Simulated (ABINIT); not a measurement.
TiO2 (Rutile), treated twice.

```xyz
6
Lattice="4.5922 0.0000 0.0000 0.0000 4.5922 0.0000 0.0000 0.0000 2.9574" Properties=species:S:1:pos:R:3 pbc="T T T"
Ti    0.0000    0.0000    0.0000
Ti    2.2961    2.2961    1.4787
O     1.4004    1.4004    0.0000
O     0.8957    3.6965    1.4787
O     3.1918    3.1918    0.0000
O     3.6965    0.8957    1.4787
```

The cell and positions come from the Crystallography Open Database and are kept as given unless a step says otherwise.

The first (ABINIT, G0W0 on LDA, norm-conserving files, 2×2×4 mesh, 109 bands, screening to 106.1 eV, Godby-Needs plasmon pole) moved the gap on the mesh from 1.84 eV to 3.29 eV.

What gap does the second give (ABINIT, evGW0 on LDA, norm-conserving files, 2×2×4 mesh, 109 bands, screening to 106.1 eV, Godby-Needs plasmon pole, carried to self-consistency)?

3.58 eV, that is +0.29 eV from the first. Updating the levels in G widens the gap a little.

The 2×2×4 mesh is coarse for this cell, which bears on the long-range parts of exchange and screening.

Measured cost of this study's runs, whether or not they are used above (ABINIT, LDA, TiO2, 6 atoms, cutoff 38 Ha), all on 4 MPI ranks of Arm Neoverse V1, shared host:

| run | k-mesh | bands | screening cutoff | frequencies | runs | wall time |
| --- | --- | --- | --- | --- | --- | --- |
| SCF | 4×4×8 | – | – | – | 1 | 65 s |
| states at fixed density | 2×2×4 | 119 | – | – | 1 | 46 s |
| screening | 2×2×4 | 109 | 3.9 Ha | plasmon pole | 1 | 44 s |
| G0W0 self-energy | 2×2×4 | 109 | 3.9 Ha | plasmon pole | 1 | 15 s |
| evGW0 self-energy, one cycle | 2×2×4 | 109 | 3.9 Ha | plasmon pole | 3 | 87 s each |

Each time is that of one step. Some steps read the files of earlier runs, which need not all be listed here.

[Paths, hosts, dates, memory and timing lines, banners, echoed tables and standing remarks are left out of the program output.]

[Logs are printed without paths, hosts, clocks, repeated set-up lines and the standing remarks that a program may print on its own settings, such as how far it seeks lower states.]

[Runs of the session that timed out or met a known fault of the program may be left out.]

[Hosts, paths, dates, database ids (printed as entryN), source tags and the programs' standing remarks are cut or masked in the printed files.]

[G0W0 gaps are taken among the corrected bands and points alone; a level outside them can change the order at an edge.]

[Where the unnamed code stands beside ABINIT at settings called matched, ABINIT's density can come from a denser mesh and the files from another edition; pairs whose starting gaps differed by over 0.03 eV were left out, so agreement reads better than it is.]
